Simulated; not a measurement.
# V_Li-Cl_F (−2) in a 54-atom cell of LiF (Fm-3m), part 2 of 2

Wanted: the geometry of V_Li-Cl_F at charge −2 in LiF (Fm-3m), and the states that it brings. We take a cell of 54 host atoms with 1 site emptied and Cl put on another atom's site.

Plane-wave PAW DFT, PBEsol; relaxation and single points of a defect supercell at fixed charge in a uniform background.

So far: The starting structure; Relaxation, PBEsol.

### 3. Single point

Level of this step: plane-wave PAW DFT, PBEsol; single point of a charged defect supercell on the structure relaxed with PBEsol; PAW set soft_1.

Defect states can disperse in a cell of this size, so the energy is taken again at a 2×2×2 shifted mesh, on the relaxed structure. This run also reports how far each state near the gap is spread, and the spin density at the nuclei.

The sampling is now a 2×2×2 shifted mesh.

The input, qm2_M1.point/input.yaml:

```yaml
crystal:
  checkpoint: "../qm2_M1.relax.run"
  host: checkpoint
total_charge: -2
basis:
  ecutwfc: 420
  xc_grid: 2
hamiltonian:
  xc: pbesol
  pseudopotentials: { kind: paw, paw: { folder: soft_1 }, xc_functional: pbe }
kpoints:
  mp_grid: { grid: [2, 2, 2], shift: [0.5, 0.5, 0.5] }
magnetization:
  spin_polarized: true
  initial_magnetization: 1
  spin_locking: { lock_magnetization: hard }
scf:
  occupations: { method: fermi_dirac, width: 0.01 }
  max_iter: 60
output:
  forces: true
  eigenvalues: true
  charged_corrections:
    epsilon: 2.09
    static_epsilon: 9.46
    defect_position: [0.583333, 0.583333, 0.416667]
  eigenstates: { localisation: true }
  populations: true
  efg: {}
  band_densities: [{ bands: [v1, v1] }, { bands: [c1, c1] }]
  write_density: true
  write_potential: true
  volumetric_format: npy
checkpoint:
  read: "../qm2_M1.relax.run"
  write: "../qm2_M1.point.run"
  compress: false
  write_wavefunctions: false
  write_every: 100000
```

Started as:

```sh
$ dft run input.yaml --threads 4 --pin off --max-ram 7536MiB --backend cpu --events-out ev --progress --plain --runs-dir out
```

Numbers of over 12 decimals in the logs are rounded to 6 here.

What it wrote:

```text
[...]
crystal.checkpoint: the structure is that of <dir>, a `relax` run, at its step 5: its result, under pbesol at a charge of -2 e; 53 atoms read, 0 with a starting moment; crystal.structure_sha256 for this input is
[...]
Crystal: 53 atoms, lattice volume = 434.138 Å³
Basis set: ecut = 420 eV, 8441 PW (Γ), exchange–correlation on 120×120×120 points (8 copies of the dense FFT grid, shifted against one another)
Bands: 188, of which v1, the nominal top of the filled ones, is band 135 counted from 1 (134 counted from 0)
Symmetry: 1 space group operations
[...]
k-points: 4 of 8 (time reversal used)
[...]
Stability of the state it starts from, as read at its close in the collinear treatment: not read negative (Ritz values of 1 − χ₀K, real part plus size of imaginary part, from 1.1 to 1.4, by its mixing steps under no symmetry); [...]
Starting moments: Σ|m| = 1 μB on 53 of 53 sites; this step starts from the density that it was given
[...]
iter 1 solved again at ethr=1.67e-6 eV; its pass at ethr=3.10e-3 eV (dr2=4.50e-3 eV) is discarded
[...]
SCF iter   8: F=-27215.147000 eV  HF=-27215.147000 eV  |F-HF|=5.09e-10  |Δ(HF+E_count)|=   1.55e-9  Δρ=2.93e-7 (↑2.78e-7 ↓2.93e-7)  dr2=9.54e-10  dr2_m=1.88e-11  M=1.000 μB ∫|m|=1.018 μB  ethr=3.17e-12  ⟨swp⟩=7.0  Hψ=6023  notcnv=0
SCF 1 converged in 8 iterations: F = -27215.147000 eV  dr2 = 9.54e-10
[...]
SCF converged after 8 iterations
[...]
Magnetization: 1.0000 μB (135.0000 up, 134.0000 down)
Absolute magnetization: 1.0194 μB (∫|ρ↑−ρ↓|, with the PAW one-centre terms)
[...]
Per-site moments (μB) at R_I (Å): [(0.00722697, 0.787901), (0.00453482, 0.820788), (0.00658686, 0.807552), [... 50 left out ...]
Free energy (F): -27215.147000 eV
[...]
Internal energy: -27215.147000 eV  (E = F + TS)
E sigma→0 (E₀):  -27215.147000 eV
Fermi energy:    10.652415 (↑ 11.019849, ↓ 6.535062) eV
[...]
--- Forces (eV/Å), atoms counted from 1 ---
  atom   1  Li    -0.00771621    -0.00752506     0.01063786
  atom   2  F      0.00735346     0.00873099    -0.00498954
  [... 25 atoms left out ...]
  atom  28  Cl    -0.02865943    -0.02835448    -0.02707664
  [... 3 atoms left out ...]
  atom  32  F     -0.01223536     0.04379576     0.00382034
  atom  33  Li     0.01022967     0.00006770    -0.00348457
  atom  34  F     -0.02634297     0.00920456     0.01574049
  atom  35  Li     0.00800500    -0.00339009    -0.00875177
  [... 8 atoms left out ...]
  atom  44  F      0.04332471    -0.01253953     0.00228403
  atom  45  Li     0.00058470     0.00976901    -0.00235778
  atom  46  F      0.00860047    -0.02517282     0.01634136
  atom  47  Li    -0.00394617     0.00916035    -0.01012321
  [... 1 atom left out ...]
  atom  49  Li    -0.00238886    -0.00181976     0.00467275
  [... 4 atoms left out ...]
  max |Σ_I F_I| component: 7.14e-6 eV/Å
--- PAW observables at the nuclei: V_zz in 10²¹ V/m², potentials from the cell's mean, atoms counted from 1 ---
  [... 54 lines on atoms farther from the defect left out ...]
  atom  28  Cl V_zz =    -1.570190   η = 0.0664   by run symmetry: allowed
            electrostatic potential = -1774.506580 V   contact ρ = 24194.772577 e/Å³   contact ρ_s (e/Å³): all electrons +0.584807, valence +0.590260
  [... 6 lines on atoms farther from the defect left out ...]
  atom  32  F  V_zz =    -2.829331   η = 0.0261   by run symmetry: allowed
[...]
atom  33  Li V_zz =    +0.075288   η = 0.6723   by run symmetry: allowed
[...]
atom  34  F  V_zz =    -2.802941   η = 0.0212   by run symmetry: allowed
[...]
atom  35  Li V_zz =    +0.074365   η = 0.7437   by run symmetry: allowed
[...]
atom  44  F  V_zz =    -2.829614   η = 0.0253   by run symmetry: allowed
[...]
atom  45  Li V_zz =    +0.075242   η = 0.6720   by run symmetry: allowed
[...]
atom  46  F  V_zz =    -2.803518   η = 0.0211   by run symmetry: allowed
[...]
atom  47  Li V_zz =    +0.074468   η = 0.7412   by run symmetry: allowed
[...]
atom  49  Li V_zz =    -0.037437   η = 0.9151   by run symmetry: allowed
[...]
--- Charged-cell corrections in eV (Makov–Payne, q = -2.000 e, ε = 2.090 of the electrons, 9.460 with the ions) ---
[...]
E_corr1          = +5.256127  (monopole, q²α_M/2εL)
  F Makov-Payne    = n/a  (the rows are of the electrons' constant alone; dft place-levels tells what screens the charge)
[...]
--- Band table (eV; the first three rows and the last of 8) ---
[...]
[... further k-points left out ...]
--- Löwdin populations: 53 sites ---
  site symbol       q [e]    m [muB]
     0     Li      2.2699     0.0466
     1      F      7.7313     0.0097
  [... 25 atoms left out ...]
    27     Cl      7.5933     0.0133
  [... 3 atoms left out ...]
    31      F      7.7421     0.0067
    32     Li      2.2610     0.0154
    33      F      7.7419     0.0067
    34     Li      2.2617     0.0162
  [... 8 atoms left out ...]
    43      F      7.7421     0.0067
    44     Li      2.2610     0.0154
    45      F      7.7419     0.0067
    46     Li      2.2618     0.0162
  [... 1 atom left out ...]
    48     Li      2.2440     0.0184
  [... 4 atoms left out ...]
  spilling = 0.006295 (of n_electrons = 269.000000)
--- Band densities, each state counted as filled ---
  window                                       electrons  max residual (eV)  cut levels
  bands: [v1, v1]                    1.000000 + 1.000000             1.7e-4           0
  bands: [c1, c1]                    1.000000 + 1.000000             1.8e-4           0
```

It took 54 s on 4 threads of Arm Neoverse V2, shared host; peak memory 1.9 GiB; 3.3 min of CPU time.

Under PBEsol at a 2×2×2 shifted mesh the largest force component on this structure is 0.04 eV/Å.

From eigenstates.tsv, first k-point; energies on the run's zero. The participation number counts the atoms that a state is spread over, of 53; bands count from 0.

| spin | band | energy (eV) | occupation | participation | largest share on | share |
| --- | --- | --- | --- | --- | --- | --- |
| down | 128 | 1.086 | 1.00 | 11.2 | F2 | 0.18 |
| down | 129 | 1.111 | 1.00 | 9.1 | F50 | 0.26 |
| down | 130 | 1.137 | 1.00 | 8.9 | F46 | 0.18 |
| down | 131 | 2.248 | 1.00 | 2.9 | Cl28 | 0.57 |
| down | 132 | 2.336 | 1.00 | 3.1 | Cl28 | 0.55 |
| down | 133 | 2.609 | 1.00 | 2.4 | Cl28 | 0.63 |
| down | 134 | 10.461 | 0.00 | 51.4 | F6 | 0.03 |
| down | 135 | 11.417 | 0.00 | 46.1 | F26 | 0.03 |
| down | 136 | 11.557 | 0.00 | 41.1 | F30 | 0.05 |
| down | 137 | 11.777 | 0.00 | 39.0 | Li29 | 0.05 |
| down | 138 | 11.816 | 0.00 | 44.7 | F4 | 0.04 |
| up | 129 | 1.099 | 1.00 | 9.1 | F50 | 0.26 |
| up | 130 | 1.127 | 1.00 | 8.9 | F46 | 0.18 |
| up | 131 | 2.240 | 1.00 | 2.9 | Cl28 | 0.57 |
| up | 132 | 2.329 | 1.00 | 3.1 | Cl28 | 0.55 |
| up | 133 | 2.600 | 1.00 | 2.5 | Cl28 | 0.63 |
| up | 134 | 10.318 | 1.00 | 50.7 | F6 | 0.03 |
| up | 135 | 11.301 | 0.00 | 48.4 | F53 | 0.03 |
| up | 136 | 11.451 | 0.00 | 40.0 | F30 | 0.05 |
| up | 137 | 11.652 | 0.00 | 39.7 | Li29 | 0.05 |
| up | 138 | 11.700 | 0.00 | 45.3 | F4 | 0.04 |
| up | 139 | 11.830 | 0.00 | 40.9 | F2 | 0.05 |

Löwdin populations of the atoms near the centre, and their excess over far atoms of the same element, which can also hold differences between inequivalent host sites (the log counts sites from 0):

| atom | distance from the centre (Å) | electrons | excess |
| --- | --- | --- | --- |
| Cl28 | 0.74 | 7.593 | - |
| Li45 | 2.39 | 2.261 | 0.003 |
| Li33 | 2.39 | 2.261 | 0.003 |
| Li47 | 2.40 | 2.262 | 0.004 |
| Li35 | 2.40 | 2.262 | 0.004 |
| F44 | 2.42 | 7.742 | 0.010 |
| F32 | 2.42 | 7.742 | 0.010 |
| F46 | 2.43 | 7.742 | 0.010 |

The atoms' spheres hold 0.25 of the 1 μB, none over 0.01 μB.

Isotropic hyperfine couplings from the contact spin densities (Fermi contact term with core polarisation, no dipolar part), the largest:

| atom | isotope | distance from the centre (Å) | contact spin density (e/Å³) | A (MHz) |
| --- | --- | --- | --- | --- |
| F6 | 19F | 4.97 | 1.82 | 1135.3 |
| F42 | 19F | 4.17 | 1.25 | 778.3 |
| F18 | 19F | 4.17 | 1.25 | 777.6 |
| F38 | 19F | 4.17 | 1.17 | 731.3 |
| F14 | 19F | 4.17 | 1.17 | 731.3 |
| F2 | 19F | 4.59 | 1.06 | 662.0 |
| F4 | 19F | 4.59 | 1.02 | 636.6 |
| F48 | 19F | 4.59 | 0.955 | 595.4 |
| F36 | 19F | 4.59 | 0.954 | 595.0 |
| F53 | 19F | 4.11 | 0.933 | 581.9 |

Spin density in the ac plane at fractional y = 0.583, through the centre, with atoms of Cl within 0.45 Å of it.

Values in units of 1e-3 e/Å³, 13 rows by 16 columns, each cell a mean:
```
 1.7  2.4  4.4  5.5  4.9  2.8  1.0  1.4  2.6  3.5  3.4  2.3  2.1  2.7  2.8  2.4
 1.7  0.2  0.9  3.9  5.3  3.6  0.6  0.0  1.3  3.5  3.7  1.7  0.3  1.1  3.0  3.5
 2.5  0.3 -0.2  0.4  2.9  3.0  1.0 -0.2 -0.1  1.8  3.3  2.1 -0.1 -0.3  1.1  3.1
 1.9  1.9  0.9  0.5  1.1  1.2  1.0  0.5  0.3  0.9  1.4  1.7  1.6  0.7  1.1  2.0
 2.0  2.1  2.8  2.3  1.5  0.7  0.2  0.4  0.7  1.1  1.0  0.8  1.6  2.4  2.7  2.8
 1.7  0.7  1.3  2.3  1.9  0.6  0.2  0.6  0.2  0.6  1.0  0.7  0.5  1.2  2.3  2.8
 1.4  0.0  0.0  0.5  1.4  0.7  0.4  2.9  1.3  0.0  0.8  0.8  0.2  0.0  0.7  1.8
 1.3  1.3  0.4  0.4  1.2  0.8  0.2  1.4  2.0  0.3  0.5  1.3  1.1  0.5  0.4  0.7
 1.1  2.5  3.7  3.5  3.0  1.7  0.7  0.3  0.3  0.2  0.5  1.3  1.9  2.1  1.8  1.3
 1.5  1.5  3.3  5.2  5.0  3.1  1.2  0.7  0.7  0.7  0.7  1.0  1.5  2.3  2.8  2.5
 1.4 -0.1  0.2  2.3  4.2  3.1  0.6 -0.1  0.4  1.1  1.2  0.7  0.4  0.8  1.9  2.5
 1.4  0.6  0.0  0.2  2.1  2.1  0.8 -0.1 -0.1  0.9  1.1  0.8  0.2 -0.1  0.4  1.1
 1.0  2.3  2.7  2.3  2.4  1.3  0.9  1.0  1.1  1.8  1.7  1.1  1.3  0.9  0.8  0.8
```
Columns run along a (8.5 Å), rows up along c (8.5 Å). Atoms in or near the plane, at fractional coordinates: Cl at (0.52, 0.48).

Valence density in the ac plane at fractional y = 0.583, through the centre, with atoms of Cl within 0.45 Å of it. It is the smooth field of the valence electrons, not physical close to the nuclei.

Ten even steps from '0' (0.0 e/Å³) to '9' (2.3 e/Å³), each cell a mean:
```
000000000000000000000000
000000000010000000000000
012210000132100001220000
025731000257310001563100
015972000148620001496200
002452000013420000145200
100121000001110000012100
110000000000000011000000
000000000000000000000000
000000000111100000000000
012210000244310000221000
025731000257641000243100
015972000257763000144200
002563000136774100012210
100121000013554100000100
100000000001222100000000
000000000000000000000000
000000000000000000000000
012200000121000000000000
025630000255200000221000
014862000158620000243100
002452000025520000134200
100121001001210010012100
100000000100000001000000
```
Columns run along a (8.5 Å), rows up along c (8.5 Å). Atoms in or near the plane, at fractional coordinates: Cl at (0.52, 0.48).

Electrostatic potential energy in the ac plane at fractional y = 0.583, through the centre, with atoms of Cl within 0.45 Å of it. With pseudopotentials it is smooth inside the atoms' cores, unlike the true potential.

Ten even steps from '_' (-18 eV) to '@' (10 eV), each cell a mean:
```
##**##%%@@@@@@%%##**##%%@@@@@@%%##**##%%@@@@@@%%
%%%%%%%%@@@@@@@@%%%%%%%%@@@@@@@@%%%%%%%%@@@@@@@@
@@%%##%%@@@@@@@@@@%%####@@@@@@@@@@@@%%%%@@@@@@@@
@@%%==::**@@%%%%@@%%==::**@@@@@@@@%%++--##@@@@@@
%%%%++__..%%%%%%%%%%++__::%%%%%%%%%%++__--%%%%%%
**##%%++--##%%##**##%%****%%%%####%%%%++==%%%%**
--++##%%%%%%%%##++**%%%%%%%%%%++==++%%%%%%%%%%**
==--**%%@@@@@@%%##**##%%@@@@%%**----**%%@@@@%%##
##**##%%@@@@@@%%%%####%%@@@@@@%%**++**%%@@@@@@%%
%%%%%%%%@@@@@@@@%%%%####%%@@@@@@%%%%##%%@@@@@@@@
@@%%%%%%@@@@@@@@%%##--::++%%@@@@@@@@%%%%@@@@@@@@
@@%%==::**@@@@@@%%**______--%%@@@@@@%%++##@@@@@@
%%%%++__::%%%%%%%%##..______++@@@@@@@@**++%%%%%%
**%%%%==--##%%%%%%%%==______::%%@@@@@@@@%%%%##**
--++%%%%%%%%%%##**####++..__--%%@@@@@@@@@@%%##==
--==##%%@@@@%%##****##%%##**##%%@@@@@@@@@@@@%%**
****##%%@@@@@@%%######%%@@@@@@@@@@@@@@@@@@@@@@%%
%%%%%%%%@@@@@@@@%%%%%%%%@@@@@@@@@@@@@@@@@@@@@@@@
@@%%%%%%@@@@@@@@@@%%%%%%@@@@@@@@@@@@@@@@@@@@@@@@
%%%%==::##@@@@%%@@%%====##@@%%%%@@@@@@%%@@@@%%%%
%%%%++__--%%%%%%%%%%==__--%%%%##%%%%%%++**%%%%##
++##%%++==%%%%##**####====%%%%**++##%%****%%##++
::++##%%%%%%%%**==++##%%%%%%%%++--==##%%%%%%##++
====##%%@@@@%%##==--**%%@@@@%%##====**%%@@@@%%**
```
Columns run along a (8.5 Å; values clipped at the 3rd and 97th percentile), rows up along c (8.5 Å). Atoms in or near the plane, at fractional coordinates: Cl at (0.52, 0.48).

From the caveats of place-levels on the PBEsol run of this state at a 2×2×2 shifted mesh, each cut to its opening words:

- charge −2 (1 μB): it parts from the run at its places by a charge that spreads by about 2 Å along one vector (1.2 Å or more is wide), by its potential at epsilon 2.09, taken for [...]
- charge −2 (1 μB): a band-filling correction moves a carrier to the host's band edge, which changes its energy by -1.108 eV
- charge −2 (1 μB): its alignment with the host at atomic sites is doubtful: the cell is too small to show whether the defect's potential has decayed: take a larger one
- charge −2 (1 μB): the far atoms show a dipole or second moment of the defect's charge, for which the correction takes or leaves out 0.876 eV: further moments aren't read, and [...]
- charge −2 (1 μB): its moments are held at its close (magnetization.spin_locking), by a field of 0.191 eV a Bohr magneton, and its energy and levels are of the state that this [...]

### 4. Results

```json
{
 "charge": "−2",
 "total moment": "1.00 μB, locked in the input",
 "energy gained in the first finished relaxation of this state as set up": "1.71 eV, from the randomly displaced start",
 "largest displacement from the ideal sites": "0.26 Å",
 "atoms nearest to the centre": "Cl 0.74, Li 2.39, Li 2.39, Li 2.40, Li 2.40, F 2.42, F 2.42, F 2.43, F 2.43 Å",
 "states at the filling edge": "highest filled above lowest empty"
}
```

What this shows: At charge −2 the cell relaxes by 1.71 eV from its start (a figure that depends in part on that start) in its first finished relaxation; after the last one (PBEsol) atoms stand up to 0.26 Å from the ideal sites. place-levels (PBEsol) holds charge −2 at 1 μB, and puts (−1/−2) at 9.13 eV (with band filling) above the valence top, with a gap of 9.06 eV. The energy fell by 1.709 eV from the randomly displaced start; against the sites as typed, Cl28 ends farthest off, by 0.26 Å, once the mean shift is taken out. Against a neutral run at the same places, place-levels reads the difference in charge as wide (2.00 Å where it is widest against the cell, wide from 1.20 Å); the carrier so read can be that of either run. Under PBEsol at a 2×2×2 shifted mesh, the highest filled level lies above the lowest empty one, over k-points or spin channels, under a smearing of 0.01 eV. Under PBEsol at a 2×2×2 shifted mesh, the place-levels run that reads this state adds a band-filling term of -1.11 eV, which it does where it finds carriers beyond a band edge of the host. Under PBEsol the spin or a carrier reads as spread out; as far as it is, those hyperfine couplings shrink as the cell grows and aren't those of a centre alone. Keep in mind: the images are only 8.5 Å apart; PBEsol makes the gap too small and tends to spread out bound carriers.

[Logs are printed without paths, hosts, clocks, repeated set-up lines and the standing remarks that a program may print on its own settings, such as how far it seeks lower states.]

[Hosts, paths, dates, database ids (printed as entryN), source tags and the programs' standing remarks are cut or masked in the printed files.]

[A defect's name tells the site on which it was built; relaxed atoms can leave that site.]

[For some hosts the program warned that the k-mesh of the response run may be too coarse for force constants and the static dielectric constant; such warnings are not shown here.]
